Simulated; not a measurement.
# Charge state 0 of Al_Zn in ZnS (F-43m), part 2 of 2

Aim: the structure, spin and electronic states of Al_Zn in ZnS (F-43m) with charge 0. The model is a cell of 54 host atoms with 1 Zn taken out and 1 Al put in.

Plane-wave PAW DFT, r2SCAN; relaxation and single points of a defect supercell.

So far: Starting point; Relaxing the atoms, r2SCAN.

## (3) Single point

Level of this step: plane-wave PAW DFT, r2SCAN; single point of a neutral defect supercell on the structure relaxed with r2SCAN; PAW set soft_1.

Defect states can disperse in a cell of this size, so the energy is taken again at a 2×2×2 shifted mesh, on the relaxed structure. This run also reports how far each state near the gap is spread, and the spin density at the nuclei.

The sampling is now a 2×2×2 shifted mesh.

Input file q0_M1.point/input.yaml:

```yaml
crystal:
  checkpoint: "../q0_M1.relax.run"
  host: checkpoint
basis:
  ecutwfc: 500
  xc_grid: 2
hamiltonian:
  xc: r2scan
  pseudopotentials: { kind: paw, paw: { folder: soft_1 } }
kpoints:
  mp_grid: { grid: [2, 2, 2], shift: [0.5, 0.5, 0.5] }
magnetization:
  spin_polarized: true
  initial_magnetization: 1
  spin_locking: { lock_magnetization: hard }
scf:
  occupations: { method: fermi_dirac, width: 0.01 }
  max_iter: 80
output:
  forces: true
  eigenvalues: true
  charged_corrections:
    epsilon: 6.09
    static_epsilon: 9.21
    defect_position: [0.666667, 0.333333, 0.666667]
  eigenstates: { localisation: true }
  populations: true
  efg: {}
checkpoint:
  read: "../q0_M1.relax.run"
  write: "../q0_M1.point.run"
  compress: false
  write_wavefunctions: false
  write_every: 100000
```

Run with:

```
$ dft run input.yaml --threads 8 --pin off --max-ram 15073MiB --backend cpu --events-out ev --progress --plain --runs-dir out
```

Numbers of over 12 decimals in the logs are rounded to 6 here.

The program printed:

```text
[...]
crystal.checkpoint: the structure is that of <dir>, a `relax` run, at its step 6: its result, under r2scan at a charge of 0 e; 54 atoms read, 0 with a starting moment; crystal.structure_sha256 for this input is
[...]
Crystal: 54 atoms, lattice volume = 1057.178 Å³
Basis set: ecut = 500 eV, 26813 PW (Γ), exchange–correlation on 180×180×180 points (8 copies of the dense FFT grid, shifted against one another)
Bands: 293, of which v1, the nominal top of the filled ones, is band 239 counted from 1 (238 counted from 0)
Symmetry: 1 space group operations
[...]
k-points: 4 of 8 (time reversal used)
[...]
Stability of the state it starts from, as read at its close in the collinear treatment: not read, because the mixer in use, unlike msr1, does not test its closes by its own steps (another_mixer); its run was given moments
Starting moments: Σ|m| = 1 μB on 54 of 54 sites; this step starts from the density that it was given
[...]
SCF iter  12: F=-111516.365624 eV  HF=-111516.365624 eV  |F-HF|=7.92e-9  |Δ(HF+E_count)|=   1.18e-8  Δρ=9.24e-7 (↑8.61e-7 ↓9.24e-7)  dr2=2.52e-8  dr2_τ=1.21e-10  dr2_m=2.17e-10  M=1.000 μB ∫|m|=1.023 μB  ethr=9.11e-12  ⟨swp⟩=3.0  Hψ=6184  notcnv=0
SCF 1 converged in 12 iterations: F = -111516.365624 eV  dr2 = 2.52e-8
[...]
this state was not tested for a lower state beside it, because the mixer in use, unlike msr1, does not test its closes by its own steps (another_mixer; see scf.mixing.algorithm and scf.lower_state_search)
SCF converged after 12 iterations
Magnetization: 1.0000 μB (239.0000 up, 238.0000 down)
Absolute magnetization: 1.0318 μB (∫|ρ↑−ρ↓|, with the PAW one-centre terms)
[...]
Per-site moments (μB) at R_I (Å): [(0.00371395, 0.959685), (0.00872777, 0.959681), (0.00349517, 0.957182), [... 51 left out ...]
Free energy (F): -111516.365624 eV
[...]
Internal energy: -111516.360658 eV  (E = F + TS)
E sigma→0 (E₀):  -111516.363141 eV
Entropy (-TS):   -0.004966 eV (-0.092 meV/atom)
Fermi energy:    9.006647 (↑ 9.331305, ↓ 7.076740) eV
[...]
--- Forces (eV/Å), atoms counted from 1 ---
  atom   1  Zn     0.03167526     0.00664024     0.03216135
  atom   2  S     -0.03361099    -0.05043576    -0.03615301
  [... 2 atoms left out ...]
  atom   5  Zn     0.04632123     0.01323372     0.09677078
  [... 5 atoms left out ...]
  atom  11  Zn     0.01403584    -0.00443165    -0.00432850
  [... 10 atoms left out ...]
  atom  22  S     -0.07145107    -0.07106979    -0.07054152
  [... 1 atom left out ...]
  atom  24  S     -0.00846454    -0.00861507    -0.09012041
  [... 3 atoms left out ...]
  atom  28  S     -0.00811274    -0.08989037    -0.00850512
  [... 8 atoms left out ...]
  atom  37  Zn     0.09541564     0.01218997     0.04843222
  [... 2 atoms left out ...]
  atom  40  S     -0.08830340    -0.00794654    -0.00744795
  [... 2 atoms left out ...]
  atom  43  Zn    -0.00508751    -0.00393859     0.01494825
  [... 3 atoms left out ...]
  atom  47  Al     0.08611369     0.08764522     0.08694783
  [... 5 atoms left out ...]
  atom  53  Zn    -0.00482113     0.01527139    -0.00402917
  [... 1 atom left out ...]
  max |Σ_I F_I| component: 1.63e-3 eV/Å
--- PAW observables at the nuclei: V_zz in 10²¹ V/m², potentials from the cell's mean, atoms counted from 1 ---
  [... 8 lines on atoms farther from the defect left out ...]
  atom   5  Zn V_zz =    +2.114263   η = 0.2785   by run symmetry: allowed
            electrostatic potential = -3942.355283 V   contact ρ = 169879.007758 e/Å³   contact ρ_s (e/Å³): all electrons +1.271482, valence +1.279922
  [... 10 lines on atoms farther from the defect left out ...]
  atom  11  Zn V_zz =    +1.834817   η = 0.3123   by run symmetry: allowed
[...]
atom  22  S  V_zz =    +2.370224   η = 0.0024   by run symmetry: allowed
[...]
atom  24  S  V_zz =    +2.340011   η = 0.0786   by run symmetry: allowed
[...]
atom  28  S  V_zz =    +2.340993   η = 0.0788   by run symmetry: allowed
[...]
atom  37  Zn V_zz =    +2.120809   η = 0.2679   by run symmetry: allowed
[...]
atom  40  S  V_zz =    +2.337125   η = 0.0772   by run symmetry: allowed
[...]
atom  43  Zn V_zz =    +1.832707   η = 0.3072   by run symmetry: allowed
[...]
atom  47  Al V_zz =    -0.166341   η = 0.0113   by run symmetry: allowed
[...]
atom  53  Zn V_zz =    +1.831529   η = 0.3069   by run symmetry: allowed
[...]
--- Band table (eV; the first three rows and the last of 8) ---
[...]
[... further k-points left out ...]
--- Löwdin populations: 54 sites ---
  site symbol       q [e]    m [muB]
     0     Zn     10.6787     0.0074
     1      S      7.1263     0.0066
  [... 2 atoms left out ...]
     4     Zn     10.6877     0.0187
  [... 5 atoms left out ...]
    10     Zn     10.6841     0.0138
  [... 10 atoms left out ...]
    21      S      6.8472     0.0059
  [... 1 atom left out ...]
    23      S      6.8452     0.0095
  [... 3 atoms left out ...]
    27      S      6.8452     0.0095
  [... 8 atoms left out ...]
    36     Zn     10.6877     0.0187
  [... 2 atoms left out ...]
    39      S      6.8453     0.0095
  [... 2 atoms left out ...]
    42     Zn     10.6840     0.0138
  [... 3 atoms left out ...]
    46     Al      2.5265     0.1342
  [... 5 atoms left out ...]
    52     Zn     10.6841     0.0138
  [... 1 atom left out ...]
  spilling = 0.011226 (of n_electrons = 477.000000)
```

The job ended after 3.6 min (8 threads of Arm Neoverse V2, shared host; peak memory 13 GiB).

Under r2SCAN at a 2×2×2 shifted mesh the largest force component on this structure is 0.10 eV/Å.

States next to the filling edge at the first k-point, on the run's own zero (eigenstates.tsv). The participation number counts the atoms that a state is spread over, of 54; bands count from 0.

| spin | band | energy (eV) | occupation | participation | largest share on | share |
| --- | --- | --- | --- | --- | --- | --- |
| down | 232 | 4.861 | 1.00 | 36.4 | S6 | 0.04 |
| down | 233 | 4.978 | 1.00 | 39.4 | S14 | 0.05 |
| down | 234 | 5.043 | 1.00 | 40.7 | S2 | 0.04 |
| down | 235 | 5.043 | 1.00 | 40.7 | S16 | 0.04 |
| down | 236 | 5.457 | 1.00 | 38.8 | S8 | 0.04 |
| down | 237 | 5.457 | 1.00 | 38.8 | S18 | 0.04 |
| down | 238 | 8.689 | 0.00 | 52.9 | Al47 | 0.02 |
| down | 239 | 9.381 | 0.00 | 44.5 | Al47 | 0.05 |
| down | 240 | 9.579 | 0.00 | 47.4 | Zn11 | 0.03 |
| down | 241 | 9.605 | 0.00 | 28.8 | Al47 | 0.10 |
| down | 242 | 9.605 | 0.00 | 28.8 | Al47 | 0.10 |
| up | 234 | 5.036 | 1.00 | 40.7 | S32 | 0.04 |
| up | 235 | 5.036 | 1.00 | 40.7 | S16 | 0.04 |
| up | 236 | 5.451 | 1.00 | 38.8 | S8 | 0.04 |
| up | 237 | 5.451 | 1.00 | 38.8 | S18 | 0.04 |
| up | 238 | 8.635 | 1.00 | 52.3 | Al47 | 0.03 |
| up | 239 | 9.289 | 0.98 | 38.6 | Al47 | 0.07 |
| up | 240 | 9.526 | 0.00 | 43.8 | Zn11 | 0.03 |
| up | 241 | 9.537 | 0.00 | 26.7 | Al47 | 0.11 |
| up | 242 | 9.538 | 0.00 | 26.7 | Al47 | 0.11 |
| up | 243 | 9.655 | 0.00 | 45.4 | Al47 | 0.06 |
| up | 244 | 9.762 | 0.00 | 41.3 | Al47 | 0.07 |

Löwdin populations of the atoms near the centre, and their excess over far atoms of the same element, which can also hold differences between inequivalent host sites (the log counts sites from 0):

```csv
atom,distance from the centre (Å),electrons,excess
Al47,0.01,2.527,-
S22,2.27,6.847,-0.282
S24,2.28,6.845,-0.284
S40,2.28,6.845,-0.284
S28,2.29,6.845,-0.284
Zn43,3.83,10.684,0.004
Zn11,3.83,10.684,0.004
Zn53,3.83,10.684,0.004
```

The atoms' spheres hold 0.33 of the 1 μB, none over 0.03 μB.

Isotropic hyperfine couplings from the contact spin densities (Fermi contact term with core polarisation, no dipolar part), the largest:

| atom | isotope | distance from the centre (Å) | contact spin density (e/Å³) | A (MHz) |
| --- | --- | --- | --- | --- |
| Al47 | 27Al | 0.01 | 0.722 | 124.7 |
| S24 | 33S | 2.28 | 1.08 | 54.9 |
| S28 | 33S | 2.29 | 1.08 | 54.8 |
| S40 | 33S | 2.28 | 1.08 | 54.8 |
| Zn51 | 67Zn | 3.84 | 1.28 | 53.0 |
| Zn37 | 67Zn | 3.83 | 1.27 | 52.9 |
| Zn9 | 67Zn | 3.84 | 1.27 | 52.9 |
| Zn25 | 67Zn | 3.84 | 1.27 | 52.9 |
| Zn5 | 67Zn | 3.84 | 1.27 | 52.8 |
| Zn35 | 67Zn | 3.84 | 1.27 | 52.8 |

From the caveats of place-levels on the r2SCAN run of this state at a 2×2×2 shifted mesh, each cut to its opening words:

- charge 0 (1 μB): a band-filling correction moves a carrier to the host's band edge, which changes its energy by -0.692 eV
- charge 0 (1 μB): its moments are held at its close (magnetization.spin_locking), by a field of 0.321 eV a Bohr magneton, and its energy and levels are of the state that this [...]
- charge 0 (1 μB): flagged: stability check not made

## (4) Outcome

* charge: 0
* total moment: 1.00 μB, locked in the input
* energy gained in the first finished relaxation of this state as set up: 0.72 eV, from the randomly displaced start
* largest displacement from the ideal sites: 0.07 Å
* neighbours of Al47: S 2.28, S 2.28, S 2.28, S 2.28, Zn 3.83, Zn 3.83, Zn 3.83, Zn 3.84, Zn 3.84, Zn 3.84, Zn 3.84, Zn 3.84, Zn 3.84, Zn 3.85 Å
* move of Al47 off its site: 0.01 Å
* states at the filling edge: filled in part

What this shows: At charge 0 the cell relaxes by 0.72 eV from its start (a figure that depends in part on that start) in its first finished relaxation; after the last one (r2SCAN) atoms stand up to 0.07 Å from the ideal sites. place-levels (r2SCAN) holds charge 0 at 1 μB, and puts (+1/0) at 2.70 eV (with band filling) (no change of the lowest state) and (0/−1) at 2.70 eV (with band filling) (no change of the lowest state) above the valence top, with a gap of 2.70 eV. The energy fell by 0.722 eV from the randomly displaced start; against the sites as typed, S22 ends farthest off, by 0.07 Å, once the mean shift is taken out. Under r2SCAN at a 2×2×2 shifted mesh, some levels at the filling edge are filled in part, under a smearing of 0.01 eV. Under r2SCAN at a 2×2×2 shifted mesh, the place-levels run that reads this state adds a band-filling term of -0.69 eV, which it does where it finds carriers beyond a band edge of the host. Under r2SCAN the spin or a carrier reads as spread out; as far as it is, those hyperfine couplings shrink as the cell grows and aren't those of a centre alone. What this leaves open: r2SCAN makes the gap too small and tends to spread out bound carriers.

[Logs are printed without paths, hosts, clocks, repeated set-up lines and the standing remarks that a program may print on its own settings, such as how far it seeks lower states.]

[Hosts, paths, dates, database ids (printed as entryN), source tags and the programs' standing remarks are cut or masked in the printed files.]

[A defect's name tells the site on which it was built; relaxed atoms can leave that site.]

[For some hosts the program warned that the k-mesh of the response run may be too coarse for force constants and the static dielectric constant; such warnings are not shown here.]
